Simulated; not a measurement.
# Bands by layer and vacuum level of monolayer T-MgI2, part 2 of 2

How far below the vacuum do the levels of monolayer T-MgI2 lie, and where along the normal do they sit? Spin–orbit coupling is left out of the bands unless a step names it.

DFT, PBEsol, plane-wave PAW, scalar-relativistic; PAW set soft_1.

So far, gap on the k-mesh (eV): step 2 (relaxation) 3.64.

### Step 3. Bands by layer (continued)

Peaks of A(k,E) at the labelled points: for each region the eleven nearest the zero at most, each over 6 % of that point's highest, and the highest may be left out; weight and spread sum the levels within three half widths or 0.3 eV, so near peaks share levels. Peaks of the spectral function, the first 40 of 70 rows:

```
point  weight on  E (eV)  A (1/eV)  weight near the peak  rms spread of levels (eV)
    K      total   -3.19      4.08                     1                          0
    K      total   -2.51     8.087                     2                          0
    K      total   -1.99     4.164                     1                          0
    K      total   -0.79     7.896                     2                          0
    K      total    4.49     3.994                     1                          0
    K      total    6.47     7.965                     2                          0
    K        top   -3.19     1.098                 0.268                          0
    K        top   -2.51     2.351                  0.58                          0
    K        top   -1.99     1.505                 0.366                          0
    K        top   -0.79     2.531                 0.641                          0
    K        top    4.49     0.977                 0.245                          0
    K        top    6.47      2.11                  0.53                          0
    K     middle   -3.19     0.685                 0.168                          0
    K     middle   -2.51     1.382                 0.345                          0
    K     middle   -1.99     0.176                 0.035                          0
    K     middle   -0.79         1                 0.253                          0
    K     middle    4.49     1.402                 0.351                          0
    K     middle    6.47     2.389                   0.6                          0
    Γ      total   -3.07     3.976                     1                          0
    Γ      total   -0.67     4.444                     1                          0
    Γ      total   -0.29     8.652                     4                      0.146
    Γ      total   -0.01     8.559                     4                      0.146
    Γ      total    4.07     4.051                     1                          0
    Γ      total    4.83     4.024                     1                          0
    Γ      total    6.09     5.995                     2                      0.049
    Γ      total    6.13     6.014                     2                      0.049
    Γ        top   -3.07     1.004                 0.252                          0
    Γ        top   -0.67     1.362                 0.302                          0
    Γ        top   -0.29     2.928                  1.39                      0.146
    Γ        top   -0.01     3.043                  1.39                      0.146
    Γ        top    4.07     1.091                 0.269                          0
    Γ        top    4.83     1.096                 0.273                          0
    Γ        top    6.15     1.822                 0.587                      0.048
    Γ     middle   -3.07     1.211                 0.305                          0
    Γ     middle   -0.67     0.502                 0.117                          0
    Γ     middle   -0.29     0.695                 0.274                      0.144
    Γ     middle   -0.01     0.498                 0.274                      0.144
    Γ     middle    4.07     0.664                 0.164                          0
    Γ     middle    4.83     0.562                  0.14                          0
    Γ     middle    6.13     0.254                 0.069                      0.049
```

The DOS has structure finer than the step of the table below, so its rows give means over 1 eV, whole bins alone (the curve runs from -13.8 to 7.34 eV). Peaks (eV: height): total -11.2: 8.61, -0.6: 8.67, 6.0: 7.29, 7.2: 9.21; I 5p -3.0: 3.21, -1.9: 3.36, -1.5: 5.17, -0.6: 8.55; I 5s -11.2: 8.50; Mg 3s -3.3: 0.800, 3.6: 0.432, 4.3: 1.70, 4.8: 1.12; Mg 3p* 5.4: 3.58, 6.0: 6.86, 6.7: 5.76, 7.2: 8.99.

* holds the states left over by the projection beside any projected weight of its own. Table of DOS by E, zero at the valence-band maximum; means over each step; values in states/eV/cell:

```
E (eV)   total     I 5p     I 5s   Mg 3s   Mg 3p*
   -13       0        0        0       0        0
   -12   0.847  0.00855    0.729   0.109   5.2e-4
   -11    3.15   0.0171     3.08  0.0461  0.00494
   -10       0        0        0       0        0
    -9       0        0        0       0        0
    -8       0        0        0       0        0
    -7       0        0        0       0        0
    -6       0        0        0       0        0
    -5       0        0        0       0        0
    -4   0.169    0.124  0.00212  0.0424  0.00113
    -3    3.01     2.46   0.0860   0.420   0.0455
    -2    2.11     2.03  0.00438  0.0169   0.0661
    -1    4.99     4.87  0.00894  0.0168   0.0917
     0    1.72     1.70   2.2e-4  2.5e-4   0.0183
     1       0        0        0       0        0
     2       0        0        0       0        0
     3  0.0182  0.00391   2.2e-4  0.0106  0.00343
     4    1.21    0.288   0.0225   0.631    0.271
     5    1.43    0.204   0.0397   0.401    0.786
     6    3.56   0.0924  0.00824  0.0958     3.36
```

This run's widths, added to any smearing of the DOS itself: Gaussian 0.15 eV, Lorentzian 0.05 eV plus 0.05 an eV of depth. Table of intensity by binding energy, zero at the valence-band maximum; values in % of the maximum within 13 eV:

```
binding energy (eV)  21.2 eV  100 eV  1486.7 eV  5950 eV
                 -1    0.599   0.354      0.654    0.682
                  0     19.0    7.83       19.1     19.1
                  1     52.4    22.1       52.5     52.5
                  2     29.1    13.1       29.3     29.4
                  3     33.8    27.0       37.5     38.2
                  4     2.05    1.87       2.36     2.43
                  5    0.458   0.629      0.672    0.777
                  6    0.221   0.589      0.495    0.644
                  7    0.133   0.762      0.538    0.764
                  8   0.0896    1.21      0.771     1.15
                  9   0.0647    2.42       1.47     2.26
                 10   0.0490    7.55       4.48     6.98
                 11        -    76.4       45.1     70.7
                 12        -    30.0       17.3     26.9
                 13        -    4.69       2.74     4.26
```

Maxima picked by a test of local sharpness, so broad peaks and shoulders can be missing; peaks within 0.45 eV of a curve's cut are left out. Valence peaks, by row:

```
photon energy (eV)  binding energy (eV)  height (% of the maximum within 13 eV)  main shell  its share (%)
              21.2                2.736                                   37.42        I 5p          99.58
              21.2                1.436                                   54.47        I 5p          99.94
              21.2               0.5855                                     100        I 5p          99.98
               100                11.24                                     100        I 5s          98.41
               100                2.986                                   27.37        I 5p           49.1
               100                1.436                                   23.53        I 5p          91.39
               100               0.5855                                   40.94        I 5p          96.47
              1487                11.24                                   58.95        I 5s          99.06
              1487                2.886                                   39.77        I 5p          90.86
              1487                1.436                                   54.74        I 5p          99.23
              1487               0.5855                                     100        I 5p          99.76
              5950                11.24                                   92.39        I 5s          99.52
              5950                2.886                                   40.51        I 5p          89.15
              5950                1.436                                   54.83        I 5p          98.99
              5950               0.5855                                     100        I 5p          99.68
```

From the valence-band maximum. The planar mean, electrostatic potential by z:

z (Å), planar mean, electrostatic potential (eV) and a bar from the least value:
```
        0       6.42 ##############################
        1       6.42 ##############################
        2       6.42 ##############################
        3       6.42 ##############################
        4       6.41 ##############################
        5       6.39 ##############################
        6       5.89 #############################
        7      -2.09 #######
        8      -4.21 #
        9      -4.60 
       10      -1.34 #########
       11      -3.79 ##
       12       4.46 #########################
       13       6.32 ##############################
       14       6.41 ##############################
       15       6.41 ##############################
       16       6.42 ##############################
       17       6.42 ##############################
       18       6.42 ##############################
```

Shapes are the site's partial DOS without matrix elements, which overweights lines from ligand s bands. Intensity, Mg L2,3 against emission energy less the core level's binding energy, zero at the valence-band maximum; read off at these points:

emission energy less the core level's binding energy (eV), intensity, Mg L2,3 (% of the unpolarised maximum) and a bar:
```
   -13.50        1.2 
   -13.00        2.6 #
   -12.50        7.6 ##
   -12.00       18.7 ######
   -11.66       23.3 #######
   -11.50       22.6 #######
   -11.00       12.7 ####
   -10.50        4.5 #
   -10.00        1.8 
    -9.50        1.0 
    -9.00        0.7 
    -8.50        0.5 
    -8.00        0.4 
    -7.50        0.4 
    -7.00        0.4 
    -6.50        0.4 
    -6.00        0.5 
    -5.50        0.7 
    -5.00        1.2 
    -4.50        3.5 #
    -4.00       20.8 ######
    -3.50       77.8 #######################
    -3.16       99.6 ##############################
    -3.00       90.8 ###########################
    -2.50       31.4 #########
    -2.00        8.6 ###
    -1.50        6.4 ##
    -1.00        4.9 #
    -0.50        2.9 #
     0.00        0.7 
     0.50        0.3 
     1.00        0.2
```

Sums over each group's atoms; left-over states aren't shared out by site. Site centres, by row:

```
  group  element  shell  occupied states  centre of occupied part (eV)  centre up to the window's top (eV)
layer 1        I     5s            1.958                        -11.09                              -10.79
layer 1        I     5p            5.602                        -1.489                               -1.13
layer 2       Mg     3s           0.6508                        -5.106                               1.139
layer 3        I     5s            1.958                        -11.09                              -10.79
layer 3        I     5p            5.602                        -1.489                               -1.13
```

Window up to 7.3 eV. Shell moments, by row:

```
element  shell  occupied states an atom  centre of occupied part (eV)  rms width of occupied part (eV)  centre up to the window's top (eV)  rms width up to the window's top (eV)
      I     5s                    1.958                        -11.09                            1.374                              -10.79                                  2.545
      I     5p                    5.602                        -1.489                            1.096                               -1.13                                  1.836
     Mg     3s                   0.6508                        -5.106                            3.671                               1.139                                  5.178
     Mg    3p*                   0.2282                        -1.824                              1.7                               6.201                                  1.507
```

The spectra weight each projected shell by its atomic cross section (Dirac–Hartree–Slater) and angular factor, for linear light with the analyser at 0° from the polarisation. Broadening, on top of any smearing of the DOS itself: a Gaussian of 0.15 eV and a Lorentzian of 0.05 eV plus 0.05 times the binding energy (full widths), Fermi edge at 77 K. Each atom is damped by exp[−depth/(λ cos θ)], θ = 30° from the normal, λ from the universal curve. Curves are cut 10 eV under the photon energy, above any shell that the free atom's threshold puts out of reach, or at the lower edge of the window: 10.1 eV at 21.2 eV, 13.8 eV at 100 eV, 13.8 eV at 1486.7 eV and 13.8 eV at 5950 eV. A star in tables and legends marks shells that hold the states left over by the projection (1.4 % of the filled ones), a stand-in for orbitals that the files don't project on. Dipole terms alone, which is rough above 3 keV; no background, satellites or final-state effects.

Share of each shell in the spectrum's area (%), by photon energy:

```
shell  21.2 eV  100 eV  1486.7 eV  5950 eV
 I 5s      0.0    62.4       32.3     43.1
 I 5p     99.7    30.3       66.7     56.4
Mg 3s      0.3     6.3        1.0      0.5
```

Regions along c: top from 10.5 to 14.9 Å, middle from 8.6 to 9.8 Å.

States with weight above 0.08 nearest the zero at K of the zone, within the window kept, -3.6 to 6.6 eV (levels that the program groups as degenerate share a row):

```
E (eV)  weight, total  weight, top  weight, middle
 -3.19           1.00         0.27            0.17
 -2.51           2.00         0.58            0.34
 -1.98           1.00         0.37            0.04
 -0.78           2.00         0.64            0.25
  4.49           1.00         0.24            0.35
  6.47           2.00         0.53            0.60
```

States with weight above 0.08 nearest the zero at Γ of the zone, within the window kept, -3.6 to 6.6 eV (levels that the program groups as degenerate share a row):

```
E (eV)  weight, total  weight, top  weight, middle
 -3.06           1.00         0.25            0.30
 -0.67           1.00         0.30            0.12
 -0.29           2.00         0.68            0.16
  0.00           2.00         0.71            0.11
  4.08           1.00         0.27            0.16
  4.83           1.00         0.27            0.14
  6.07           1.00         0.24            0.04
  6.16           1.00         0.34            0.03
```

States with weight above 0.08 nearest the zero at M of the zone, within the window kept, -3.6 to 6.6 eV (levels that the program groups as degenerate share a row):

```
E (eV)  weight, total  weight, top  weight, middle
 -3.58           1.00         0.28            0.17
 -2.95           1.00         0.31            0.13
 -1.40           1.00         0.30            0.18
 -1.21           1.00         0.31            0.12
 -0.72           1.00         0.30            0.15
 -0.46           1.00         0.37            0.03
  3.64           1.00         0.22            0.29
  5.42           1.00         0.29            0.14
  5.61           1.00         0.28            0.23
  6.62           1.00         0.34            0.14
```

The largest force component on a free atom is 0.029 eV/Å, so the atoms are at rest for these settings too.

### Step 4. Summary of results

| Item | Value |
| --- | --- |
| ionisation potential | 6.42 eV |
| electron affinity (Kohn–Sham) | 2.78 eV |

In words: The valence top of monolayer T-MgI2 lies 6.42 eV below the vacuum and the lowest empty level 2.78 eV. The gap on the path is indirect, from Γ to M. At 21.2 eV the valence spectrum has its highest listed peaks within 9.65 eV at 0.6 eV (I 5p), 1.4 eV (I 5p) and 2.7 eV (I 5p). At 1486.7 eV the valence spectrum has its highest listed peaks within 13 eV at 0.6 eV (I 5p), 1.4 eV (I 5p), 2.9 eV (I 5p) and 11.2 eV (I 5s). The shell named is the one with most of the intensity, cross sections included, not always the one with most states there. In the main run, from 1486.7 eV towards hard X-rays the I 5s share grows by 11 points, as its cross section falls more slowly with photon energy than those of the shells it gains on. The in-plane lattice is the parent's, not this functional's own, and band edges are sensitive to such strain. Spin–orbit coupling is left out, which matters for the heavy atoms here. The affinity uses the Kohn–Sham gap, which is too small, so the true affinity is lower and the true ionisation potential usually higher.

What the underlying runs cost (MgI2, 3 atoms, k-mesh 6×6×1, cutoff 420 eV), all on 4 threads of Arm Neoverse N1, shared host:

| run | level | wall time |
| --- | --- | --- |
| relaxation of atoms | PBEsol+D3(BJ) | 4.8 s |
| SCF, states at listed k-points and DOS | PBEsol | 8.1 s |

[Logs are printed without paths, hosts, clocks, repeated set-up lines and the standing remarks that a program may print on its own settings, such as how far it seeks lower states.]

[Hosts, paths, dates, database ids (printed as entryN), source tags and the programs' standing remarks are cut or masked in the printed files.]

[Maps of the electrostatic potential energy from the program leave out the sawtooth potential of an applied field or a dipole correction, so their vacuum need not be flat; work functions include it.]
